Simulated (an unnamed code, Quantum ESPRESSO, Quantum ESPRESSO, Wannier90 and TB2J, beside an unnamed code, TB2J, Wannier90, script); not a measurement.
# GaFe3: exchange couplings from Wannier functions

Aim: the exchange couplings of GaFe3 from a Wannier model by TB2J, checked against a sum over the plane-wave states themselves.

Program: Quantum ESPRESSO, Wannier90 and TB2J, beside the unnamed code. Level of theory: PBE, plane waves, collinear spins. Results are calculated unless marked as measured.

This account leaves out most program logs.

In doubt: couplings from runs with rigid moments are approximate, which bears on exchange couplings and what follows from them.

## Step 1: The starting structure

It takes space group Fm-3m (No. 225, cubic). The conventional cell has a = 5.783 Å, b = 5.783 Å, c = 5.783 Å, α = 90.00°, β = 90.00°, γ = 90.00°. Ga has 8 Fe at 2.50 Å nearest. Nearest to Fe lie 8 Fe at 2.50 Å. Fe has 4 Ga at 2.50 Å and 4 Fe at 2.50 Å nearest. Farther neighbours are not listed.

The cell is taken from the Materials Project. 

## Step 2: Collinear state

Isotropic couplings come from the two spin channels of a collinear state, so this run has no spin–orbit coupling. It also sets the energy scale for the windows.

Starting order: parallel moments.

scf.in

```
&control
  calculation = 'scf', prefix = 'w', outdir = './tmp', pseudo_dir = './pseudo'
/
&system
  ibrav = 0, nat = 4, ntyp = 2
  ecutwfc = 77
  occupations = 'smearing', smearing = 'fd', degauss = 0.003675
  nbnd = 51
  nspin = 2
  starting_magnetization(2) = 0.262
/
&electrons
  conv_thr = 1e-09, mixing_beta = 0.4, mixing_mode = 'plain', electron_maxstep = 100
/
CELL_PARAMETERS angstrom
 0.00000000 2.89159400 2.89159400
 2.89159400 0.00000000 2.89159400
 2.89159400 2.89159400 0.00000000
ATOMIC_SPECIES
 Ga 1.0 Ga.upf
 Fe 1.0 Fe.upf
ATOMIC_POSITIONS crystal
 Ga 0.00000000 0.00000000 0.00000000
 Fe 0.50000000 0.50000000 0.50000000
 Fe 0.75000000 0.75000000 0.75000000
 Fe 0.25000000 0.25000000 0.25000000
K_POINTS automatic
 6 6 6 0 0 0
```

The run is started by

```
> OMP_NUM_THREADS=1 mpirun -n 2 pw.x -nk 2 -in scf.in > scf.out
```

This step gave:

* Fermi energy: 17.67 eV
* magnetization: 6.62 μB
* absolute magnetization: 7.28 μB

Spin moment in the sphere by atom:

```
atom  spin moment in the sphere (μB)
 Ga1                           -0.08
 Fe2                            2.48
 Fe3                            2.21
 Fe4                            2.21
```

The run ends ferromagnetic, in the typed pattern.

## Step 3: Non-self-consistent run

This interface needs every point of a uniform mesh, without symmetry, and many empty states for the outer window.

nscf.in

```
&control
  calculation = 'nscf', prefix = 'w', outdir = './tmp', pseudo_dir = './pseudo', verbosity = 'low'
/
&system
  ibrav = 0, nat = 4, ntyp = 2
  ecutwfc = 77
  occupations = 'smearing', smearing = 'fd', degauss = 0.003675
  nbnd = 81
  nspin = 2
  starting_magnetization(2) = 0.262
  nosym = .true., noinv = .true.
/
&electrons
  conv_thr = 1e-09, mixing_beta = 0.4, mixing_mode = 'plain', electron_maxstep = 100, diago_full_acc = .true.
/
CELL_PARAMETERS angstrom
 0.00000000 2.89159400 2.89159400
 2.89159400 0.00000000 2.89159400
 2.89159400 2.89159400 0.00000000
ATOMIC_SPECIES
 Ga 1.0 Ga.upf
 Fe 1.0 Fe.upf
ATOMIC_POSITIONS crystal
 Ga 0.00000000 0.00000000 0.00000000
 Fe 0.50000000 0.50000000 0.50000000
 Fe 0.75000000 0.75000000 0.75000000
 Fe 0.25000000 0.25000000 0.25000000
K_POINTS crystal
64
 0.0000000000 0.0000000000 0.0000000000 0.01562500
 0.0000000000 0.0000000000 0.2500000000 0.01562500
 0.0000000000 0.0000000000 0.5000000000 0.01562500
 ... (the rest of the uniform mesh)
```

The run is started by

```
> OMP_NUM_THREADS=1 mpirun -n 2 pw.x -nk 2 -in nscf.in > nscf.out
```

## Step 4: The interface to Wannier90, spin up

Overlaps and projections are written for Wannier90; the same call with spin_component = 'down' serves the other channel.

pw2wan.in

```
&inputpp
  outdir = './tmp', prefix = 'w', seedname = 'w_up'
  write_mmn = .true., write_amn = .true., spin_component = 'up'
/
```

The run is started by

```
> OMP_NUM_THREADS=1 mpirun -n 2 pw2wannier90.x -in pw2wan.in > pw2wannier90_up.out
```

## Step 5: Wannier90, spin up

The subspace is chosen for smoothness across the zone with the frozen states kept; with no localisation steps the functions are the projections of the trial orbitals on that subspace.

w_up.win

```
num_wann = 31
num_bands = 64
exclude_bands = 1-17
dis_win_max = 61.35
dis_froz_max = 20.67
dis_num_iter = 100
dis_conv_tol = 1e-7
dis_mix_ratio = 0.8
num_iter = 0
conv_tol = 1e-6
conv_window = 4
num_print_cycles = 50
guiding_centres = true
write_hr = true
write_xyz = true
begin projections
f=0.000000,0.000000,0.000000:s;p
f=0.500000,0.500000,0.500000:s;p;d
f=0.750000,0.750000,0.750000:s;p;d
f=0.250000,0.250000,0.250000:s;p;d
end projections
begin unit_cell_cart
ang
 0.00000000 2.89159400 2.89159400
 2.89159400 0.00000000 2.89159400
 2.89159400 2.89159400 0.00000000
end unit_cell_cart
begin atoms_frac
Ga 0.00000000 0.00000000 0.00000000
Fe 0.50000000 0.50000000 0.50000000
Fe 0.75000000 0.75000000 0.75000000
Fe 0.25000000 0.25000000 0.25000000
end atoms_frac
mp_grid = 4 4 4
begin kpoints
 0.0000000000 0.0000000000 0.0000000000
 0.0000000000 0.0000000000 0.2500000000
 0.0000000000 0.0000000000 0.5000000000
 ... (the rest of the uniform mesh)
end kpoints
```

The run is started by

```
> OMP_NUM_THREADS=1 mpirun -n 2 wannier90.x w_up > wannier90_up.out
```

Wannier90's subspace iteration was stopped at its cap, which is common practice; the check of the interpolation is the first test of the model.

Read from the output:

- gauge-invariant spread: 19.10 Å²
- diagonal spread: 6.05e-4 Å²
- off-diagonal spread: 15.25 Å²
- total spread: 34.35 Å²

Interpolated by postw90 (geninterp) along a path through the zone, the model misses the run's bands near the Fermi energy by 23 meV r.m.s. (140 meV at most).

## Step 6: Wannier90, spin down

w_dn.win is the same file as w_up.win; the overlaps are those of the other spin channel.

The run is started by

```
> OMP_NUM_THREADS=1 mpirun -n 2 wannier90.x w_dn > wannier90_dn.out
```

Wannier90's subspace iteration was stopped at its cap, which is common practice; the check of the interpolation is the first test of the model.

Numbers from this step:

| Property | Result |
| --- | --- |
| gauge-invariant spread | 19.69 Å² |
| diagonal spread | 5.97e-4 Å² |
| off-diagonal spread | 15.89 Å² |
| total spread | 35.57 Å² |

Interpolated by postw90 (geninterp) along a path through the zone, the model misses the run's bands near the Fermi energy by 3.4 meV r.m.s. (25 meV at most).

## Step 7: Couplings by TB2J, mesh 7×7×7

TB2J builds Green's functions from the two spin models and rotates the on-site exchange splitting of each magnetic atom.

The run is started by

```
> OMP_NUM_THREADS=1 wann2J.py --posfile POSCAR --efermi 17.6747 --kmesh 7 7 7 --elements Fe --prefix_up w_up --prefix_down w_dn --emin -11.6 --nz 60 --rcut 8 --np 1 --output_path TB2J_results > tb2j.out
```

exchange.out, its first lines:

```text
==========================================================================================
Information:
Exchange parameters generated by TB2J 0.9.22
 Input from collinear Wannier90 data.
 Tight binding data from ./.
 Prefix of wannier function files:w_up and w_dn.
Warning: Please check if the noise level of Wannier function Hamiltonian to make sure it is much smaller than the exchange values.

Wannier90 WS interpolation: global ndegen Wigner-Seitz weights (scheme 1).

==========================================================================================
Cell (Angstrom):
0.00000000  2.89159400  2.89159400
2.89159400  0.00000000  2.89159400
2.89159400  2.89159400  0.00000000

==========================================================================================
Atoms:
(Note: charge and magmoms only count the wannier functions.)
Atom number        x             y             z       w_charge  w_magmom
Ga1             0.00000000    0.00000000    0.00000000    2.2561   -0.1031
Fe1             2.89159400    2.89159400    2.89159400    8.0850    2.5083
Fe2             4.33739100    4.33739100    4.33739100    8.6738    2.1366
Fe3             1.44579700    1.44579700    1.44579700    8.4440    2.2126
Total                                                    27.4589    6.7544

==========================================================================================
Orbitals used in decomposition:
The name of the orbitals for the decomposition:
Fe1 : ['orb_1', 'orb_2', 'orb_3', 'orb_4', 'orb_5', 'orb_6', 'orb_7', 'orb_8', 'orb_9']
Fe2 : ['orb_1', 'orb_2', 'orb_3', 'orb_4', 'orb_5', 'orb_6', 'orb_7', 'orb_8', 'orb_9']
Fe3 : ['orb_1', 'orb_2', 'orb_3', 'orb_4', 'orb_5', 'orb_6', 'orb_7', 'orb_8', 'orb_9']

==========================================================================================
Exchange:
    i      j          R        J_iso(meV)          vector          distance(A)
----------------------------------------------------------------------------------------
   Fe2   Fe1   (  0,   1,   0) 17.8789   ( 1.446, -1.446,  1.446)  2.504
J_iso: 17.8789
Combined J tensor (meV) [J = Jiso*I + DMI_antisymmetric + Jani_symmetric]:
[[17.879  0.     0.   ]
 [ 0.    17.879  0.   ]
 [ 0.     0.    17.879]]
----------------------------------------------------------------------------------------
   Fe2   Fe1   (  1,   0,   0) 17.8789   (-1.446,  1.446,  1.446)  2.504
J_iso: 17.8789
Combined J tensor (meV) [J = Jiso*I + DMI_antisymmetric + Jani_symmetric]:
[[17.879  0.     0.   ]
 [ 0.    17.879  0.   ]
 [ 0.     0.    17.879]]
----------------------------------------------------------------------------------------
   Fe1   Fe2   ( -1,   0,   0) 17.8789   ( 1.446, -1.446, -1.446)  2.504
J_iso: 17.8789
Combined J tensor (meV) [J = Jiso*I + DMI_antisymmetric + Jani_symmetric]:
[[17.879  0.     0.   ]
 [ 0.    17.879  0.   ]
 [ 0.     0.    17.879]]
----------------------------------------------------------------------------------------
   Fe1   Fe2   (  0,  -1,   0) 17.8789   (-1.446,  1.446, -1.446)  2.504
J_iso: 17.8789
```

## Step 8: The force theorem without a model

The same theorem can be summed over the plane-wave states with the whole exchange field, which needs no model and serves as the reference.

input.yaml

```yaml
crystal:
  lattice:
    - [0.0, 2.891594, 2.891594]
    - [2.891594, 0.0, 2.891594]
    - [2.891594, 2.891594, 0.0]
  atoms:
    - { symbol: Ga, position: [0.0, 0.0, 0.0] }
    - { symbol: Fe, position: [0.5, 0.5, 0.5], spin: 2.8 }
    - { symbol: Fe, position: [0.75, 0.75, 0.75], spin: 2.8 }
    - { symbol: Fe, position: [0.25, 0.25, 0.25], spin: 2.8 }
magnetization:
  spin_polarized: true
kpoints:
  mp_grid: { grid: [6, 6, 6] }
scf:
  occupations: { method: fermi_dirac, width: 0.1 }
  max_iter: 120
hamiltonian:
  xc: pbe
output:
  eigenstates:
    nscf_kmesh: { grid: [8, 8, 8] }
    top_band: c91
    exchange_couplings: { magnetic: [{ species: Fe }], moments: rigid }
```

The run is started by

```
> dft run input.yaml --threads 2 --pin off --max-ram 5120MiB --backend cpu --events-out ev --progress --plain --runs-dir out
```

Wall time 24 s (2 threads); peak memory 0.47 GiB.

Both sets by shell (meV; means, or a range where the pairs of a shell differ clearly):

```
 pair  distance (Å)  pairs             TB2J   without a model
Fe-Fe         2.504     16     16.9 to 19.4              22.2
Fe-Fe         2.892     12     5.72 to 12.4              7.26
Fe-Fe         4.089     36  -0.692 to 0.521  -0.0674 to 0.477
Fe-Fe         4.795     48   0.142 to 0.579             0.596
Fe-Fe         5.008     16  -3.26 to -0.565    -2.42 to -1.95
Fe-Fe         5.783     18   -1.62 to 0.423    -2.19 to 0.738
Fe-Fe         6.302     48   0.190 to 0.408             0.432
Fe-Fe         6.466     48  -0.146 to 0.273           -0.0752
```

## Step 9: What came out

```yaml
j_of_fe_fe_at_2p504_a_tb2j: 16.9 to 19.4 meV
j_of_fe_fe_at_2p504_a_without_a_model: 22.2 meV
r_m_s_difference_over_the_listed_pairs: 22 % of the reference
```

In words: For the strongest shell of the reference, Fe-Fe at 2.504 Å, TB2J gives 16.9 to 19.4 meV and the sum without a model 22.2 meV; over all listed pairs the two differ by 22 % of the reference (r.m.s.). Bonds that the symmetry of this state makes equal differ in TB2J by up to 34 % of its largest coupling, so the Wannier model or TB2J's handling of it breaks the symmetry, and the couplings can't be used. TB2J takes the on-site part of the exchange splitting and leaves out spin-dependent hoppings, so its couplings hang on the Wannier functions. The reference is free of that choice, but its convergence in the mesh wasn't tested. Potentials (norm-conserving and PAW), meshes and smearings (0.05 and 0.1 eV) differ too, and the largest site moments are 2.48 and 2.43 μB. Both rotate rigid moments at a frozen potential, which can miss size and sign. The typed state was kept; it was not shown to be the lowest, and a real sample may order otherwise.

[Logs and program files are shortened in this print: banners, set-up blocks, solver, clock and traceback lines can be left out without a mark of their own.]

[Logs are printed without paths, hosts, clocks, repeated set-up lines and the standing remarks that a program may print on its own settings, such as how far it seeks lower states.]

[Hosts, paths, dates, database ids (printed as entryN), source tags and the programs' standing remarks are cut or masked in the printed files.]

[Where a cell is said to come from a database of computed structures, the database is the Materials Project.]

[Lattice constants of own cells that a recipe calls measured were typed without a cited source.]

[This study's Quantum ESPRESSO runs used version 7.5.]
